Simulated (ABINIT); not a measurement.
### GaP (F-43m): third-order response

The structure is cubic, space group F-43m (No. 216). Conventional cell: a = 5.320 Å, b = 5.320 Å, c = 5.320 Å, α = 90.00°, β = 90.00°, γ = 90.00°. Ga has 4 P at 2.30 Å nearest. Nearest to P lie 4 Ga at 2.30 Å. Farther neighbours are not listed.

```xyz
2
Lattice="-2.6601 0.0000 2.6601 0.0000 2.6601 2.6601 -2.6601 2.6601 0.0000" Properties=species:S:1:pos:R:3 pbc="T T T"
Ga    0.0000    0.0000    0.0000
P    -1.3300    1.3300    1.3300
```

| Item | Value |
| --- | --- |
| method | DFT LDA, scalar-relativistic, plane waves, HGH norm-conserving pseudopotentials |
| program | ABINIT 10.8.3 |
| settings of one run | cutoff 24 Ha, 6×6×6 k-mesh, nonlocal form Legendre, fixed occupations, q point (0, 0, 0), field response on, Raman on, tolvrs 1.00e-10 |
| notes | The program’s warnings: Pseudopotential file pspxc: 1, not equal TO input ixc: 7 
 and input ival=0 not equal disk file ival=4
. These are harmonic frequencies at zero temperature: anharmonic shifts and linewidths and thermal expansion are left out. The HGH files keep few electrons and have no core correction, which is cheap but rough for Ga. |
| space group after relaxation | F-43m |
| volume per atom | 18.8 Å³ |
| highest optical zone-centre mode (no LO-TO term) | 369.4 cm⁻¹ |
| highest mode moved by the LO-TO term | 401.9 cm⁻¹ |
| mean high-frequency dielectric constant | 9.94 |
| largest Born charge in size (third of the trace) | 2.03 e |
| mean static dielectric constant | 11.8 |
| imaginary optical modes at the zone centre (no q mesh in this session) | none |

The largest Raman activity of GaP (F-43m) lies at 369 cm⁻¹ and the strongest infrared line at 369 cm⁻¹ (transverse modes). At the LDA level the optical modes of GaP (F-43m) at the zone centre (no LO-TO term) lie at 369 cm⁻¹.

Measured cost of this study's runs, whether or not they are used above (ABINIT, LDA, GaP, 2 atoms), on shared hosts:

| run | k-mesh | cutoff | hardware | runs | wall time |
| --- | --- | --- | --- | --- | --- |
| single point | 6×6×6 | 24 Ha | 2 MPI ranks of Arm Neoverse V2 | 2 | 2.2 to 3.3 s each |
| relax cell and atoms | 8×8×8 | 31 Ha | 2 MPI ranks of Arm Neoverse V2 | 1 | 20 s |
| non-self-consistent bands | 12×12×12 | 24 Ha | 2 MPI ranks of Arm Neoverse V2 | 1 | 3.7 s |
| zone-centre linear response | 6×6×6 | 24 Ha | 2 MPI ranks of Arm Neoverse V2 | 1 | 2.9 min |
| zone-centre analysis | 6×6×6 | 24 Ha | 1 thread of Arm Neoverse V2 | 1 | 0.74 s |

Each time is that of one step. Some steps read the files of earlier runs, which need not all be listed here.

[Host names and launcher messages were left out of these logs when they were recorded.]

[Logs are printed without paths, hosts, clocks, repeated set-up lines and the standing remarks that a program may print on its own settings, such as how far it seeks lower states.]

[Hosts, paths, dates, database ids (printed as entryN), source tags and the programs' standing remarks are cut or masked in the printed files.]
